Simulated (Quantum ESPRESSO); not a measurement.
# CrSe2: parallel and opposed starts, part 2 of 2

Does CrSe2 prefer parallel or opposed moments?

Quantum ESPRESSO 7.5; PBEsol with U = 3.5 eV on Cr d (ortho-atomic projectors); plane waves with GBRV 1.5 PBEsol potentials, no spin-orbit coupling.

So far, absolute magnetization (μB): step 2 (start 1: ferro +) 4.00.

**3. Start 2: antiferro q=(0,1/2,0) +−**

This order needs a doubled cell of 6 atoms. The wavevector q is in fractions of the reciprocal vectors of the crystal's primitive cell, as the cells of these inputs are built from it; moments change sign between cells as cos(2π q·R).

The input, pw.in:

```
&CONTROL
  calculation = 'scf'
  prefix = 'pwscf'
  outdir = './tmp'
  pseudo_dir = './pseudo'
  disk_io = 'nowf'
/
&SYSTEM
  ibrav = 0
  celldm(1) = 8
  nat = 6
  ntyp = 3
  ecutwfc = 40
  ecutrho = 280
  nbnd = 36
  occupations = 'smearing'
  smearing = 'fd'
  degauss = 0.00146997
  nspin = 2
  starting_magnetization(1) = 0.2143
  starting_magnetization(2) = -0.2143
  starting_magnetization(3) = 0
/
&ELECTRONS
  conv_thr = 1.2d-08
  electron_maxstep = 150
  mixing_beta = 0.3
/
ATOMIC_SPECIES
Cr1    51.9961 cr_pbesol_v1.5.uspp.F.UPF
Cr2    51.9961 cr_pbesol_v1.5.uspp.F.UPF
Se     78.9710 se_pbesol_v1.uspp.F.UPF
CELL_PARAMETERS alat
   0.8333847648077    0.0000000000000    0.0000000000000
  -0.8333847648077    1.4434647548815    0.0000000000000
   0.0000000000000    0.0000000000000    1.3636799600999
ATOMIC_POSITIONS crystal
Cr1     0.0000000000    0.0000000000    0.0000000000
Cr2     0.0000000000    0.5000000000    0.0000000000
Se      0.6666666700    0.1666666650    0.7528510100
Se      0.6666666700    0.6666666650    0.7528510100
Se      0.3333333300    0.3333333350    0.2471489900
Se      0.3333333300    0.8333333350    0.2471489900
K_POINTS automatic
8 4 4 0 0 0
HUBBARD {ortho-atomic}
U Cr1-3d 3.5000
U Cr2-3d 3.5000
```

Started as:

```bash
$ OMP_NUM_THREADS=1 mpirun -n 4 pw.x -nk 4 -in pw.in > pw.out
```

The log of the run:

```text
[banner, memory and clock lines left out]
Program PWSCF v.7.5 starts

     Message from routine setup:
     using ibrav=0 with symmetry is DISCOURAGED, use correct ibrav instead

     bravais-lattice index     =            0
     lattice parameter (alat)  =       8.0000  a.u.
     unit-cell volume          =     839.9127 (a.u.)^3
     number of atoms/cell      =            6
     number of atomic types    =            3
     number of electrons       =        52.00
     number of Kohn-Sham states=           36
     kinetic-energy cutoff     =      40.0000  Ry
     charge density cutoff     =     280.0000  Ry
     scf convergence threshold =      1.2E-08
     mixing beta               =       0.3000
     number of iterations used =            8  plain     mixing
     Exchange-correlation= SLA  PW   PSX  PSC
                           (   1   4  10   8   0   0   0)
     Hubbard projectors: ortho-atomic
     Hubbard parameters of DFT+U (Dudarev formulation) in eV:
     U(Cr1-3d) =  3.5000
     U(Cr2-3d) =  3.5000

     Internal variables: lda_plus_u =T, lda_plus_u_kind = 0

     Internal variables: orbital_resolved =F, hub_pot_fix =F, apply_U = F

     celldm(1)=   8.000000  celldm(2)=   0.000000  celldm(3)=   0.000000
     celldm(4)=   0.000000  celldm(5)=   0.000000  celldm(6)=   0.000000

     crystal axes: (cart. coord. in units of alat)
               a(1) = (   0.833385   0.000000   0.000000 )
               a(2) = (  -0.833385   1.443465   0.000000 )
               a(3) = (   0.000000   0.000000   1.363680 )

     reciprocal axes: (cart. coord. in units 2 pi/alat)
               b(1) = (  1.199926  0.692778 -0.000000 )
               b(2) = (  0.000000  0.692778  0.000000 )
               b(3) = (  0.000000 -0.000000  0.733310 )

     PseudoPot. # 1 for Cr read from file:
     cr_pbesol_v1.5.uspp.F.UPF
     Pseudo is Ultrasoft + core correction, Zval = 14.0

     PseudoPot. # 2 for Cr read from file:
     cr_pbesol_v1.5.uspp.F.UPF
     Pseudo is Ultrasoft + core correction, Zval = 14.0

     PseudoPot. # 3 for Se read from file:
     se_pbesol_v1.uspp.F.UPF
     Pseudo is Ultrasoft + core correction, Zval =  6.0

     atomic species   valence    mass     pseudopotential
     Cr1              14.00    51.99610     Cr( 1.00)
     Cr2              14.00    51.99610     Cr( 1.00)
     Se                6.00    78.97100     Se( 1.00)

     Starting magnetic structure
     atomic species   magnetization
     Cr1             0.214
     Cr2            -0.214
     Se              0.000

      4 Sym. Ops., with inversion, found

   Cartesian axes

     site n.     atom                  positions (alat units)
         1        Cr1    tau(   1) = (   0.0000000   0.0000000   0.0000000  )
         2        Cr2    tau(   2) = (  -0.4166924   0.7217324   0.0000000  )
         3        Se     tau(   3) = (   0.4166924   0.2405775   1.0266478  )
         4        Se     tau(   4) = (   0.0000000   0.9623098   1.0266478  )
         5        Se     tau(   5) = (  -0.0000000   0.4811549   0.3370321  )
         6        Se     tau(   6) = (  -0.4166924   1.2028873   0.3370321  )

     number of k points=    46  Fermi-Dirac smearing, width (Ry)=  0.0015
                       cart. coord. in units 2pi/alat
        k(    1) = (   0.0000000   0.0000000   0.0000000), wk =   0.0078125
        k(    2) = (   0.0000000   0.0000000   0.1833275), wk =   0.0156250
        k(    3) = (   0.0000000   0.0000000  -0.3666549), wk =   0.0078125
        k(    4) = (   0.0000000   0.1731944   0.0000000), wk =   0.0156250
        k(    5) = (   0.0000000   0.1731944   0.1833275), wk =   0.0156250
        [... 41 further k-points ...]

     Dense  grid:    66457 G-vectors     FFT dimensions: (  36,  72,  60)

     Smooth grid:    28727 G-vectors     FFT dimensions: (  27,  54,  45)

     Check: negative core charge=   -0.000002
     Generating pointlists ...
     new r_m :   0.2423 (alat units)  1.9386 (a.u.) for type    1
     new r_m :   0.2423 (alat units)  1.9386 (a.u.) for type    2
     new r_m :   0.2423 (alat units)  1.9386 (a.u.) for type    3

     Initial potential from superposition of free atoms

     starting charge      49.9997, renormalised to      52.0000

     negative rho (up, down):  1.623E-03 1.623E-03

     STARTING HUBBARD OCCUPATIONS:

     =================== HUBBARD OCCUPATIONS ===================
     ------------------------ ATOM    1 ------------------------
     Tr[ns(  1)] (up, down, total) =   3.40000  0.00000  3.40000
     Atomic magnetic moment for atom   1 =   3.40000
     [... lines left out ...]
     ------------------------ ATOM    2 ------------------------
     Tr[ns(  2)] (up, down, total) =   0.00000  3.40000  3.40000
     Atomic magnetic moment for atom   2 =  -3.40000
     [... lines left out ...]
     Number of occupied Hubbard levels =    6.8000

     Atomic wfc used for Hubbard projectors are orthogonalized

     Starting wfcs are   36 randomized atomic wfcs

     Self-consistent Calculation

     iteration #  1     ecut=    40.00 Ry     beta= 0.30
     Davidson diagonalization with overlap
     ethr =  1.00E-02,  avg # of iterations =  4.6

     =================== HUBBARD OCCUPATIONS ===================
     ------------------------ ATOM    1 ------------------------
     Tr[ns(  1)] (up, down, total) =   3.21360  0.48095  3.69455
     Atomic magnetic moment for atom   1 =   2.73264
     [... lines left out ...]
     ------------------------ ATOM    2 ------------------------
     Tr[ns(  2)] (up, down, total) =   0.48096  3.21217  3.69313
     Atomic magnetic moment for atom   2 =  -2.73121
     [... lines left out ...]
     Number of occupied Hubbard levels =    7.3877

     negative rho (up, down):  1.794E-03 1.795E-03

     total energy              =    -523.41644266 Ry
     estimated scf accuracy    <       1.37799836 Ry

     total magnetization       =     0.00 Bohr mag/cell
     absolute magnetization    =     5.86 Bohr mag/cell

     iteration #  2     ecut=    40.00 Ry     beta= 0.30
     Davidson diagonalization with overlap
     ethr =  2.65E-03,  avg # of iterations =  2.1

     negative rho (up, down):  1.645E-03 1.645E-03

     total energy              =    -523.61272486 Ry
     estimated scf accuracy    <       1.90464474 Ry

     total magnetization       =     0.00 Bohr mag/cell
     absolute magnetization    =     7.16 Bohr mag/cell

     [... further iterations left out ...]

     iteration # 14     ecut=    40.00 Ry     beta= 0.30
     Davidson diagonalization with overlap
     ethr =  7.97E-11,  avg # of iterations =  2.6

     negative rho (up, down):  3.009E-03 3.009E-03

     total energy              =    -523.83353073 Ry
     estimated scf accuracy    <       0.00000002 Ry

     total magnetization       =     0.00 Bohr mag/cell
     absolute magnetization    =     7.20 Bohr mag/cell

     iteration # 15     ecut=    40.00 Ry     beta= 0.30
     Davidson diagonalization with overlap
     ethr =  3.73E-11,  avg # of iterations =  2.2

     negative rho (up, down):  3.008E-03 3.008E-03

     Magnetic moment per site  (integrated on atomic sphere of radius R)
     atom   1 (R=0.242)  charge= 12.1054  magn=  2.9370
     atom   2 (R=0.242)  charge= 12.1054  magn= -2.9370
     atom   3 (R=0.242)  charge=  3.6738  magn= -0.0540
     atom   4 (R=0.242)  charge=  3.6738  magn=  0.0540
     atom   5 (R=0.242)  charge=  3.6738  magn=  0.0540
     atom   6 (R=0.242)  charge=  3.6738  magn= -0.0540

     End of self-consistent calculation

     =================== HUBBARD OCCUPATIONS ===================
     ------------------------ ATOM    1 ------------------------
     Tr[ns(  1)] (up, down, total) =   3.90206  0.60666  4.50872
     Atomic magnetic moment for atom   1 =   3.29540
     [... lines left out ...]
     ------------------------ ATOM    2 ------------------------
     Tr[ns(  2)] (up, down, total) =   0.60665  3.90205  4.50870
     Atomic magnetic moment for atom   2 =  -3.29540
     [... lines left out ...]
     Number of occupied Hubbard levels =    9.0174

     [... lines left out ...]
     the Fermi energy is     7.4570 ev

!    total energy              =    -523.83353078 Ry
     estimated scf accuracy    <          2.8E-09 Ry
     smearing contrib. (-TS)   =      -0.00046203 Ry
     internal energy E=F+TS    =    -523.83306875 Ry

     The total energy is F=E-TS. E is the sum of the following terms:
     one-electron contribution =    -283.30558445 Ry
     hartree contribution      =     160.54628157 Ry
     xc contribution           =    -162.34569649 Ry
     ewald contribution        =    -239.01646782 Ry
     Hubbard energy            =       0.28839845 Ry

     total magnetization       =     0.00 Bohr mag/cell
     absolute magnetization    =     7.20 Bohr mag/cell

     convergence has been achieved in  15 iterations
```

Wall time 3.5 min (4 MPI ranks of Intel Xeon at 2.50GHz (Skylake/Cascade Lake), shared host); peak memory 0.85 GiB.

Spin moment in the atom's sphere by atom:

| atom | spin moment in the atom's sphere (μB) |
| --- | --- |
| Cr1 | 2.94 |
| Cr2 | -2.94 |
| Se3 | -0.05 |
| Se4 | 0.05 |
| Se5 | 0.05 |
| Se6 | -0.05 |

This step gave:

* smearing term TS: 0.006286 eV
* magnetization: 0 μB
* absolute magnetization: 7.202 μB
* final state: antiferromagnetic

**4. Run 3, typed as antiferro q=(0,0,1/2) +−**

The cell is doubled to 6 atoms to hold this order.

The input, pw.in:

```
&CONTROL
  calculation = 'scf'
  prefix = 'pwscf'
  outdir = './tmp'
  pseudo_dir = './pseudo'
  disk_io = 'nowf'
/
&SYSTEM
  ibrav = 0
  celldm(1) = 8
  nat = 6
  ntyp = 3
  ecutwfc = 40
  ecutrho = 280
  nbnd = 36
  occupations = 'smearing'
  smearing = 'fd'
  degauss = 0.00146997
  nspin = 2
  starting_magnetization(1) = 0.2143
  starting_magnetization(2) = -0.2143
  starting_magnetization(3) = 0
/
&ELECTRONS
  conv_thr = 1.2d-08
  electron_maxstep = 150
  mixing_beta = 0.3
/
ATOMIC_SPECIES
Cr1    51.9961 cr_pbesol_v1.5.uspp.F.UPF
Cr2    51.9961 cr_pbesol_v1.5.uspp.F.UPF
Se     78.9710 se_pbesol_v1.uspp.F.UPF
CELL_PARAMETERS alat
   0.8333847648077    0.0000000000000    0.0000000000000
  -0.4166923824039    0.7217323774408    0.0000000000000
   0.0000000000000    0.0000000000000    2.7273599201999
ATOMIC_POSITIONS crystal
Cr1     0.0000000000    0.0000000000    0.0000000000
Cr2     0.0000000000    0.0000000000    0.5000000000
Se      0.6666666700    0.3333333300    0.3764255050
Se      0.6666666700    0.3333333300    0.8764255050
Se      0.3333333300    0.6666666700    0.1235744950
Se      0.3333333300    0.6666666700    0.6235744950
K_POINTS automatic
8 8 2 0 0 0
HUBBARD {ortho-atomic}
U Cr1-3d 3.5000
U Cr2-3d 3.5000
```

The log of the run:

```text
     [... lines left out ...]
Program PWSCF v.7.5 starts
     [... lines left out ...]
     number of atoms/cell      =            6
     [... lines left out ...]
     number of electrons       =        52.00
     number of Kohn-Sham states=           36
     kinetic-energy cutoff     =      40.0000  Ry
     charge density cutoff     =     280.0000  Ry
     scf convergence threshold =      1.2E-08
     [... lines left out ...]
     12 Sym. Ops., with inversion, found
     [... lines left out ...]
     number of k points=    20  Fermi-Dirac smearing, width (Ry)=  0.0015
     [... lines left out ...]
     iteration # 15     ecut=    40.00 Ry     beta= 0.30
     [... lines left out ...]
     Magnetic moment per site  (integrated on atomic sphere of radius R)
     atom   1 (R=0.242)  charge= 12.1121  magn=  3.0233
     atom   2 (R=0.242)  charge= 12.1120  magn= -3.0232
     atom   3 (R=0.242)  charge=  3.6731  magn=  0.2374
     atom   4 (R=0.242)  charge=  3.6731  magn= -0.2374
     atom   5 (R=0.242)  charge=  3.6731  magn= -0.2374
     atom   6 (R=0.242)  charge=  3.6731  magn=  0.2374
     [... lines left out ...]
     Tr[ns(  1)] (up, down, total) =   3.95085  0.56225  4.51310
     [... lines left out ...]
     Tr[ns(  2)] (up, down, total) =   0.56225  3.95081  4.51305
     [... lines left out ...]
     the Fermi energy is     7.4586 ev
!    total energy              =    -523.84691596 Ry
     estimated scf accuracy    <          8.2E-09 Ry
     smearing contrib. (-TS)   =      -0.00021318 Ry
     [... lines left out ...]
     total magnetization       =     0.00 Bohr mag/cell
     absolute magnetization    =     8.08 Bohr mag/cell
     convergence has been achieved in  15 iterations
```

Run time: 2 min. Hardware: 4 MPI ranks; peak memory 0.72 GiB; 7.7 min of CPU time.

Spin moment in the atom's sphere by atom:

| atom | spin moment in the atom's sphere (μB) |
| --- | --- |
| Cr1 | 3.02 |
| Cr2 | -3.02 |
| Se3 | 0.24 |
| Se4 | -0.24 |
| Se5 | -0.24 |
| Se6 | 0.24 |

Numbers from this step:

| Quantity | Value |
| --- | --- |
| smearing term TS | 0.002900 eV |
| magnetization | 0 μB |
| absolute magnetization | 8.081 μB |
| final state | antiferromagnetic |

**5. Run 4, typed as ferro +**

The input, pw.in:

```
&CONTROL
  calculation = 'scf'
  prefix = 'pwscf'
  outdir = './tmp'
  pseudo_dir = './pseudo'
  disk_io = 'nowf'
/
&SYSTEM
  ibrav = 0
  celldm(1) = 8
  nat = 3
  ntyp = 2
  ecutwfc = 40
  ecutrho = 280
  nbnd = 22
  occupations = 'smearing'
  smearing = 'fd'
  degauss = 0.00146997
  nspin = 2
  starting_magnetization(1) = 0.2143
  starting_magnetization(2) = 0
/
&ELECTRONS
  conv_thr = 6d-09
  electron_maxstep = 150
  mixing_beta = 0.3
/
ATOMIC_SPECIES
Cr     51.9961 cr_pbesol_v1.5.uspp.F.UPF
Se     78.9710 se_pbesol_v1.uspp.F.UPF
CELL_PARAMETERS alat
   0.8333847648077    0.0000000000000    0.0000000000000
  -0.4166923824039    0.7217323774408    0.0000000000000
   0.0000000000000    0.0000000000000    1.3636799600999
ATOMIC_POSITIONS crystal
Cr      0.0000000000    0.0000000000    0.0000000000
Se      0.6666666700    0.3333333300    0.7528510100
Se      0.3333333300    0.6666666700    0.2471489900
K_POINTS automatic
8 8 4 0 0 0
HUBBARD {ortho-atomic}
U Cr-3d 3.5000
```

The log of the run:

```text
     [... lines left out ...]
Program PWSCF v.7.5 starts
     [... lines left out ...]
     number of atoms/cell      =            3
     [... lines left out ...]
     number of electrons       =        26.00
     number of Kohn-Sham states=           22
     kinetic-energy cutoff     =      40.0000  Ry
     charge density cutoff     =     280.0000  Ry
     scf convergence threshold =      6.0E-09
     [... lines left out ...]
     12 Sym. Ops., with inversion, found
     [... lines left out ...]
     number of k points=    35  Fermi-Dirac smearing, width (Ry)=  0.0015
     [... lines left out ...]
     iteration # 13     ecut=    40.00 Ry     beta= 0.30
     [... lines left out ...]
     Magnetic moment per site  (integrated on atomic sphere of radius R)
     atom   1 (R=0.242)  charge= 12.1092  magn=  2.9890
     atom   2 (R=0.242)  charge=  3.6734  magn= -0.2434
     atom   3 (R=0.242)  charge=  3.6734  magn= -0.2434
     [... lines left out ...]
     Tr[ns(  1)] (up, down, total) =   3.93272  0.58098  4.51370
     [... lines left out ...]
     the Fermi energy is     7.3909 ev
!    total energy              =    -261.92347551 Ry
     estimated scf accuracy    <          1.4E-09 Ry
     smearing contrib. (-TS)   =      -0.00007133 Ry
     [... lines left out ...]
     total magnetization       =     2.60 Bohr mag/cell
     absolute magnetization    =     4.00 Bohr mag/cell
     convergence has been achieved in  13 iterations
```

Elapsed: 44 s, on 4 MPI ranks; peak memory 0.45 GiB.

Read from the output:

```yaml
smearing_term_ts: 9.70e-4 eV
magnetization: 2.605 μB
absolute_magnetization: 4.001 μB
final_state: ferromagnetic
largest_moment: 2.989 μB
```

**6. Ranking**

An order is kept where moments of 0.15 μB or more survive with the typed signs; meshes match where a doubled cell samples the same k points as the first cell.

Orders:

| start | final state | typed order kept | energy over the lowest (meV a seeded atom) | largest site moment (μB) | net moment (μB a cell of the first run) | mesh matched | CPU time (s) |
| --- | --- | --- | --- | --- | --- | --- | --- |
| ferro + | ferromagnetic | yes | 0 | 2.989 | 2.605 | yes | 169.7 |
| antiferro q=(0,1/2,0) +- | antiferromagnetic | yes | 91.3 | 2.937 | 0 | yes | 835.3 |
| antiferro q=(0,0,1/2) +- | antiferromagnetic | yes | 0.2386 | 3.023 | 0 | yes | 459.6 |
| ferro + | ferromagnetic | yes | 0 | 2.989 | 2.605 | yes | 169 |

**7. Occupations of the corrected shells in the lowest state**

Occupations of the Hubbard shells:

| block | type | shell | spin | electrons | occupation numbers |
| --- | --- | --- | --- | --- | --- |
| 1 | Cr | 3d | up | 3.933 | 0.542 0.542 0.949 0.949 0.951 |
| 1 | Cr | 3d | down | 0.581 | 0.044 0.047 0.047 0.221 0.221 |

**8. Summary of results**

| Property | Result |
| --- | --- |
| lowest state found | ferromagnetic (from ferro + and ferro +) |
| largest site moment | 2.99 μB |
| next state with moments | antiferromagnetic, 0.239 meV a seeded atom higher |

In words: The two lowest states lie so close that the mesh, the smearing, the functional or spin–orbit coupling could swap them. This is the lowest of 4 collinear or spinless starts, no proof of the ground state.

[Logs and program files are shortened in this print: banners, set-up blocks, solver, clock and traceback lines can be left out without a mark of their own.]

[Logs are printed without paths, hosts, clocks, repeated set-up lines and the standing remarks that a program may print on its own settings, such as how far it seeks lower states.]

[Hosts, paths, dates, database ids (printed as entryN), source tags and the programs' standing remarks are cut or masked in the printed files.]

[Where a cell is said to come from a database of computed structures, the database is the Materials Project.]
